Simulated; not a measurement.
# ZnGeN2 (Pna2_1): the gap up the ladder of methods

Wanted: a ladder of band gaps for ZnGeN2 (Pna2_1), from density functionals to G0W0.

Main program and level: unnamed code; density functionals, hybrids and G0W0, plane waves, PAW.

This is a report of a sequence of runs, with most program output left out.

In doubt: masses and optical values from hybrid runs of this build are listed as unsure (step 7), which bears on the screening that GW takes from such a start.

## (1) Starting point

It takes space group Pna2_1 (No. 33, orthorhombic). The conventional cell has a = 5.454 Å, b = 6.441 Å, c = 5.194 Å, α = 90.00°, β = 90.00°, γ = 90.00°. Nearest to Zn lie 4 N at 2.03 to 2.05 Å. Nearest to Ge lie 4 N at 1.86 to 1.87 Å. N has 2 Ge at 1.86 to 1.87 Å and 2 Zn at 2.03 to 2.04 Å nearest. Nearest to N lie 2 Ge at 1.87 Å and 2 Zn at 2.04 to 2.05 Å. Farther neighbours and most contacts between anions are not listed.

Coordinates:

```
Zn Ge N
1.0
     5.45400    0.00000    0.00000
     0.00000    6.44100    0.00000
     0.00000    0.00000    5.19400
Zn Ge N
4 4 8
Direct
  0.08435 0.62488 0.99947
  0.91565 0.37512 0.49947
  0.41565 0.12488 0.49947
  0.58435 0.87512 0.99947
  0.07710 0.12543 0.99979
  0.92290 0.87457 0.49979
  0.42290 0.62543 0.49979
  0.57710 0.37457 0.99979
  0.06674 0.11095 0.35974
  0.93326 0.88905 0.85974
  0.43326 0.61095 0.85974
  0.56674 0.38905 0.35974
  0.09677 0.63938 0.39100
  0.90323 0.36062 0.89100
  0.40323 0.13938 0.89100
  0.59677 0.86062 0.39100
```

Geometry: measured cell, ions relaxed with LDA. The runs that relaxed it are not among those shown.

The logs state that the PAW files were generated under PBE.

## (2) LDA on the 4×4×4 mesh

Levels along a band path and on the mesh show where this functional puts the band edges.

This step: DFT, LDA, plane waves, PAW; PAW set soft_1.

File input.yaml:

```yaml
crystal:
  lattice:
    - [5.454, 0.0, 0.0]
    - [0.0, 6.441, 0.0]
    - [0.0, 0.0, 5.194]
  atoms:
    - { symbol: Zn, position: [0.0843486068, 0.6248769667, -0.0005275035] }
    - { symbol: Zn, position: [0.9156513932, 0.3751230333, 0.4994724965] }
    - { symbol: Zn, position: [0.4156513932, 0.1248769667, 0.4994724965] }
    - { symbol: Zn, position: [0.5843486068, 0.8751230333, -0.0005275035] }
    - { symbol: Ge, position: [0.0770975227, 0.1254331051, -0.0002109322] }
    - { symbol: Ge, position: [0.9229024773, 0.8745668949, 0.4997890678] }
    - { symbol: Ge, position: [0.4229024773, 0.6254331051, 0.4997890678] }
    - { symbol: Ge, position: [0.5770975227, 0.3745668949, -0.0002109322] }
    - { symbol: "N", position: [0.0667369332, 0.1109544762, 0.3597355491] }
    - { symbol: "N", position: [0.9332630668, 0.8890455238, 0.8597355491] }
    - { symbol: "N", position: [0.4332630668, 0.6109544762, 0.8597355491] }
    - { symbol: "N", position: [0.5667369332, 0.3890455238, 0.3597355491] }
    - { symbol: "N", position: [0.0967660613, 0.6393794508, 0.3910028866] }
    - { symbol: "N", position: [0.9032339387, 0.3606205492, 0.8910028866] }
    - { symbol: "N", position: [0.4032339387, 0.1393794508, 0.8910028866] }
    - { symbol: "N", position: [0.5967660613, 0.8606205492, 0.3910028866] }
kpoints:
  mp_grid: { grid: [4, 4, 4] }
  band_path:
    path:
      - [[0.0, 0.0, 0.0], [0.5, 0.0, 0.0], [0.5, 0.5, 0.0], [0.0, 0.5, 0.0], [0.0, 0.0, 0.0], [0.0, 0.0, 0.5], [0.5, 0.0, 0.5], [0.5, 0.5, 0.5], [0.0, 0.5, 0.5], [0.0, 0.0, 0.5]]
      - [[0.5, 0.0, 0.0], [0.5, 0.0, 0.5]]
      - [[0.0, 0.5, 0.0], [0.0, 0.5, 0.5]]
      - [[0.5, 0.5, 0.0], [0.5, 0.5, 0.5]]
    npoints: 10
hamiltonian:
  xc: lda
  pseudopotentials: { kind: paw, paw: { folder: soft_1 }, xc_functional: pbe }
scf:
  occupations: { method: fermi_dirac, width: 0.02 }
  n_extra_bands: 9
output:
  eigenvalues: true
  write_density: true
  write_potential: true
  elf: true
  volumetric_format: npy
```

Command:

```sh
> dft run input.yaml --threads 3 --pin off --max-ram 92160MiB --backend cuda --events-out ev --progress --plain --runs-dir out --devices 1 --max-vram 13GiB
```

The job ended after 19 s (1 × NVIDIA H100 80GB HBM3 (shared by 6 runs) with 3 threads of AMD EPYC 7R13 (Zen 3), shared host; peak memory 1.1 GiB; 39 s of CPU time).

Numbers from this step:

```yaml
filled_bands: 72
gap: 1.838 eV
valence_top_at: Γ
conduction_bottom_at: Γ
least_direct_gap: 1.838 eV
```

Over mesh and path the gap is 1.838 eV, direct, at k = Γ.

## (3) LDA+SOC on the 4×4×4 mesh

This run has two-component orbitals with spin-orbit coupling.

This step: DFT, LDA with spin-orbit coupling, plane waves, PAW; PAW set soft_1.

Changes to input.yaml since step 2:

```diff
@@ -26,18 +26,21 @@
     path:
-      - [[0.0, 0.0, 0.0], [0.5, 0.0, 0.0], [0.5, 0.5, 0.0], [0.0, 0.5, 0.0], [0.0, 0.0, 0.0], [0.0, 0.0, 0.5], [0.5, 0.0, 0.5], [0.5, 0.5, 0.5], [0.0, 0.5, 0.5], [0.0, 0.0, 0.5]]
-      - [[0.5, 0.0, 0.0], [0.5, 0.0, 0.5]]
-      - [[0.0, 0.5, 0.0], [0.0, 0.5, 0.5]]
-      - [[0.5, 0.5, 0.0], [0.5, 0.5, 0.5]]
-    npoints: 10
+      - [0.0, 0.0, 0.0]
+      - [0.5, 0.0, 0.0]
+      - [0.5, 0.5, 0.0]
+      - [0.0, 0.5, 0.0]
+      - [0.0, 0.0, 0.5]
+      - [0.5, 0.0, 0.5]
+      - [0.5, 0.5, 0.5]
+      - [0.0, 0.5, 0.5]
+    npoints: 1
 hamiltonian:
   xc: lda
-  pseudopotentials: { kind: paw, paw: { folder: soft_1 }, xc_functional: pbe }
+  pseudopotentials: { kind: paw_fr, paw: { folder: soft_1 }, xc_functional: pbe }
 scf:
-  occupations: { method: fermi_dirac, width: 0.02 }
-  n_extra_bands: 9
+  occupations: { method: fixed }
+  n_extra_bands: 18
+magnetization:
+  noncollinear: true
+  spin_orbit: true
 output:
   eigenvalues: true
-  write_density: true
-  write_potential: true
-  elf: true
-  volumetric_format: npy
```

It took 19 s on 1 × NVIDIA H100 80GB HBM3 (shared by 6 runs) with 3 threads; peak memory 1.2 GiB; 38 s of CPU time.

This step gave:

- gap: 1.837 eV
- valence top at: Γ
- conduction bottom at: Γ
- least direct gap: 1.837 eV

Over mesh and listed points the gap is 1.837 eV, direct, at k = Γ. LDA+SOC against LDA: 1.837 − 1.838 = −0.001 eV, with the same mesh, set of files (read in its fully relativistic form for the spin-orbit run) and cutoff, and both edges at the same k points. The spin-orbit run sees mesh and listed points alone, so its gap is an upper bound: the coupling can move an edge off these points, the more so as this crystal has no centre of inversion, and the change over the zone, its sign included where it is small, is not known.

## (4) r2SCAN on the 4×4×4 mesh

r2SCAN is a meta-GGA: it depends on the kinetic-energy density as well as on the density and its gradient.

This step: DFT, r2SCAN, plane waves, PAW; PAW set soft_1.

Changes to input.yaml since step 3:

```diff
@@ -36,10 +36,7 @@
 hamiltonian:
-  xc: lda
-  pseudopotentials: { kind: paw_fr, paw: { folder: soft_1 }, xc_functional: pbe }
+  xc: r2scan
+  pseudopotentials: { kind: paw, paw: { folder: soft_1 } }
 scf:
   occupations: { method: fixed }
-  n_extra_bands: 18
-magnetization:
-  noncollinear: true
-  spin_orbit: true
+  n_extra_bands: 9
 output:
```

Run time: 17 s. Hardware: 1 × NVIDIA H100 80GB HBM3 (shared by 6 runs) with 3 threads; peak memory 1.2 GiB.

Numbers from this step:

```
gap                  : 2.217 eV
valence top at       : Γ
conduction bottom at : Γ
least direct gap     : 2.217 eV
```

Over mesh and listed points the gap is 2.217 eV, direct, at k = Γ. r2SCAN against LDA: 2.217 − 1.838 = +0.379 eV. The runs also differ in plane-wave cutoff (420 eV and 500 eV), so how much of this comes from the functional alone is not known.

## (5) HSE06 on the 4×2×4 mesh

HSE06 mixes in a quarter of exact exchange at short range.

This step: DFT, HSE06, plane waves, PAW; PAW set soft_1.

Changes to input.yaml since step 4:

```diff
@@ -23,3 +23,3 @@
 kpoints:
-  mp_grid: { grid: [4, 4, 4] }
+  mp_grid: { grid: [4, 2, 4] }
   band_path:
@@ -36,3 +36,3 @@
 hamiltonian:
-  xc: r2scan
+  xc: hse06
   pseudopotentials: { kind: paw, paw: { folder: soft_1 } }
```

It took 86 s on 1 × NVIDIA H100 80GB HBM3 (shared by 6 runs) with 3 threads; peak memory 1.9 GiB; 2.6 min of CPU time.

This step gave:

| Quantity | Value |
| --- | --- |
| gap | 3.172 eV |
| valence top at | Γ |
| conduction bottom at | Γ |
| least direct gap | 3.172 eV |
| exact-exchange fraction | 0.25 |

Over mesh and listed points the gap is 3.172 eV, direct, at k = Γ. HSE06 against LDA: 3.172 − 1.838 = +1.334 eV. The runs also differ in mesh (4×4×4 and 4×2×4), so how much of this comes from the functional alone is not known.

## (6) G0W0@LDA, 4×2×4 mesh, 1000 empty bands, screening to 180 eV, PAW set soft_1 files

G0W0 replaces the xc potential by a self-energy built once from the orbitals of the start. Levels are corrected in the window of bands that the input names, at points of the mesh.

This step: G0W0 on LDA, plane waves, PAW; PAW set soft_1.

Changes to input.yaml since step 5:

```diff
@@ -24,20 +24,12 @@
   mp_grid: { grid: [4, 2, 4] }
-  band_path:
-    path:
-      - [0.0, 0.0, 0.0]
-      - [0.5, 0.0, 0.0]
-      - [0.5, 0.5, 0.0]
-      - [0.0, 0.5, 0.0]
-      - [0.0, 0.0, 0.5]
-      - [0.5, 0.0, 0.5]
-      - [0.5, 0.5, 0.5]
-      - [0.0, 0.5, 0.5]
-    npoints: 1
 hamiltonian:
-  xc: hse06
-  pseudopotentials: { kind: paw, paw: { folder: soft_1 } }
+  xc: lda
+  pseudopotentials: { kind: paw, paw: { folder: soft_1 }, xc_functional: pbe }
 scf:
   occupations: { method: fixed }
-  n_extra_bands: 9
-output:
-  eigenvalues: true
+gw:
+  n_empty_bands: 1000
+  ecut_chi: 180.0
+  qp_bands: [v4, c4]
+  qp_kpoints: band_edges
+  screening: { model: contour_deformation }
```

Wall time 3.5 min (1 × NVIDIA H100 80GB HBM3 (shared by 6 runs) with 3 threads); peak memory 5.1 GiB; 6.2 min of CPU time.

This step gave:

* bands summed: 1072
* RPA ε∞ on this mesh (eigenvalues): 6.201, 6.266, 6.621
* plane waves in the screening matrix: 979
* G0W0 gap over the corrected points: 3.056 eV
* k of the valence top: 0, 0, 0
* k of the conduction bottom: 0, 0, 0
* starting gap on the mesh: 1.837 eV
* Z at the valence top: 0.7653
* Z at the conduction bottom: 0.7988
* least direct G0W0 gap over the corrected points: 3.056 eV

Over 13 of 18 irreducible mesh points the G0W0 gap is 3.056 eV, direct, at k = Γ. The LDA gap of this run on the mesh is 1.837 eV. The two states that bound the G0W0 gap lie that far apart at the start, so the correction of the gap is 3.056 − 1.837 = +1.219 eV.

## (7) G0W0@HSE06, 4×2×4 mesh, 1000 empty bands, screening to 180 eV, PAW set soft_1 files

This step: G0W0 on HSE06, plane waves, PAW; PAW set soft_1.

Changes to input.yaml since step 6:

```diff
@@ -25,4 +25,4 @@
 hamiltonian:
-  xc: lda
-  pseudopotentials: { kind: paw, paw: { folder: soft_1 }, xc_functional: pbe }
+  xc: hse06
+  pseudopotentials: { kind: paw, paw: { folder: soft_1 } }
 scf:
```

Elapsed: 6.5 min, on 1 × NVIDIA H100 80GB HBM3 (shared by 6 runs) with 3 threads; peak memory 5.5 GiB; 8 min of CPU time.

This step gave:

```yaml
bands_summed: 1072
rpa_eps_infinity_on_this_mesh_eigenvalues: 4.529, 4.610, 4.751
plane_waves_in_the_screening_matrix: 979
g0w0_gap_over_the_corrected_points: 3.630 eV
k_of_the_valence_top: 0, 0, 0
k_of_the_conduction_bottom: 0, 0, 0
starting_gap_on_the_mesh: 3.172 eV
z_at_the_valence_top: 0.7995
z_at_the_conduction_bottom: 0.8305
least_direct_g0w0_gap_over_the_corrected_points: 3.630 eV
```

Over 13 of 18 irreducible mesh points the G0W0 gap is 3.630 eV, direct, at k = Γ. The HSE06 gap of this run on the mesh is 3.172 eV. The two states that bound the G0W0 gap lie that far apart at the start, so the correction of the gap is 3.630 − 3.172 = +0.458 eV. G0W0@HSE06 against G0W0@LDA with 1072 bands: 3.630 − 3.056 = +0.574 eV, with the same mesh, files and cutoffs, and both edges at the same k points.

## (8) Gap and time by level

Each gap is the least one over the points named; times are wall times on shared hosts, not benchmarks. A G0W0 time includes the run's own self-consistent start. Runs with listed points see these and the mesh alone, so an edge that moves elsewhere is missed. Rows marked * are further runs, not shown as steps, whose inputs differ from the G0W0 step on the same start in the columns given; solver thresholds can differ too.

```csv
level,mesh,"files, cutoff","bands summed, screening",points,gap (eV),valence top,conduction bottom,least direct gap (eV),time
LDA,4×4×4,"soft_1 PAW, 420 eV",-,mesh and path,1.838,Γ,Γ,1.838,19 s
LDA+SOC,4×4×4,"soft_1 PAW, 420 eV",-,mesh and listed points,1.837,Γ,Γ,1.837,19 s
r2SCAN,4×4×4,"soft_1 PAW, 500 eV",-,mesh and listed points,2.217,Γ,Γ,2.217,17 s
HSE06,4×2×4,"soft_1 PAW, 420 eV",-,mesh and listed points,3.172,Γ,Γ,3.172,86 s
G0W0@LDA*,4×2×4,"soft_1 PAW, 420 eV","236, 54 eV",13 of 18 irreducible mesh points,3.007,Γ,Γ,3.007,24 s
G0W0@LDA*,4×2×4,"soft_1 PAW, 420 eV","537, 108 eV",13 of 18 irreducible mesh points,3.068,Γ,Γ,3.068,42 s
G0W0@LDA,4×2×4,"soft_1 PAW, 420 eV","1072, 180 eV",13 of 18 irreducible mesh points,3.056,Γ,Γ,3.056,3.5 min
G0W0@LDA*,2×2×2,"soft_1 PAW, 420 eV","537, 108 eV",all 8 irreducible mesh points,2.990,Γ,Γ,2.990,12 s
G0W0@HSE06,4×2×4,"soft_1 PAW, 420 eV","1072, 180 eV",13 of 18 irreducible mesh points,3.630,Γ,Γ,3.630,6.5 min
```

## (9) What came out

- LDA, over mesh and path: 1.838 eV
- LDA+SOC, over mesh and listed points: 1.837 eV
- r2SCAN, over mesh and listed points: 2.217 eV
- HSE06, over mesh and listed points: 3.172 eV
- G0W0@LDA (1072 bands, 4×2×4), over 13 of 18 irreducible mesh points: 3.056 eV
- G0W0@HSE06, over 13 of 18 irreducible mesh points: 3.630 eV
- known limits: finite bands, screening cutoff and k mesh; no spin-orbit coupling in G0W0; d shells not analysed

The rows run from 1.837 eV (LDA+SOC) to 3.630 eV (G0W0@HSE06). They differ in mesh, plane-wave cutoff, bands and screening cutoff of G0W0 and the points over which the gap was sought as well as in level, so only pairs that share these are like for like. LDA+SOC against LDA: 1.837 − 1.838 = −0.001 eV, with the same mesh, set of files (read in its fully relativistic form for the spin-orbit run) and cutoff, and both edges at the same k points. The spin-orbit run sees mesh and listed points alone, so its gap is an upper bound: the coupling can move an edge off these points, the more so as this crystal has no centre of inversion, and the change over the zone, its sign included where it is small, is not known. G0W0@HSE06 against G0W0@LDA with 1072 bands: 3.630 − 3.056 = +0.574 eV, with the same mesh, files and cutoffs, and both edges at the same k points. G0W0@LDA (1072 bands, 4×2×4) moves the gap of its own start on the mesh by 3.056 − 1.837 = +1.219 eV, between the same two levels. Both edges that LDA shows over mesh and path lie at k points where levels were corrected. Levels at other points were not corrected, so a lower G0W0 gap elsewhere in the zone is not ruled out. G0W0@HSE06 moves the gap of its own start on the mesh by 3.630 − 3.172 = +0.458 eV, between the same two levels. Both edges that HSE06 shows over mesh and listed points lie at k points where levels were corrected. Levels at other points were not corrected, so a lower G0W0 gap elsewhere in the zone is not ruled out. What spin-orbit coupling does to the G0W0 levels was not computed, so no sum with the G0W0 gap is formed. For G0W0@LDA: from 236 bands and 54 eV to 1072 bands and 180 eV the gap moves by 3.056 − 3.007 = +0.049 eV (rung by rung 3.007, 3.068, 3.056 eV); bands and screening cutoff rise together, so their parts are not told apart. The gap turns back along the series (3.007, 3.068, 3.056 eV), so no line is drawn and the limit is not known. The other G0W0 rows are shown at one basis each (1072 bands), so their distance from the limit is not known here. With the 2×2×2 mesh in place of the 4×2×4 mesh and all else as in the G0W0@LDA row with 537 bands, the gap differs by 2.990 − 3.068 = −0.078 eV, and that of the start by 1.833 − 1.837 = −0.004 eV. The G0W0 runs are scalar-relativistic. One-shot GW is known to converge slowly in bands for compounds with shallow d shells. The cell holds Zn; the filling of the d shell and its place against the gap were not analysed here. G0W0@LDA runs of this series with other atomic data on the same mesh, not shown as steps, give 3.084 eV (hard PAW, 870 eV, 1571 bands, screening to 234 eV); where bands and cutoffs differ too, the part of the files is not isolated. Failed or unusable runs of this series, left out of the table: PBE0 (4×2×4 mesh, soft_1 PAW files, 420 eV) reached its time limit after 85 s.

[Paths, hosts, dates, memory and timing lines, banners, echoed tables and standing remarks are left out of the program output.]

[Logs are printed without paths, hosts, clocks, repeated set-up lines and the standing remarks that a program may print on its own settings, such as how far it seeks lower states.]

[Runs of the session that timed out or met a known fault of the program may be left out.]

[Cells called generated may have been cut or substituted from an entry of the Crystallography Open Database or the Materials Project.]

[Hosts, paths, dates, database ids (printed as entryN), source tags and the programs' standing remarks are cut or masked in the printed files.]

[Where an RPA ε∞ is given, it is that of the G0W0 mesh and is not shown converged in it. Names of k-points follow the symmetry that the program found, which can be lower than the space group named. Band edges on a path are those of the sampled points; other points can move an edge, and change direct to indirect where valleys lie close.]

[Hybrid gaps are those of their k-mesh and are not shown converged in it.]
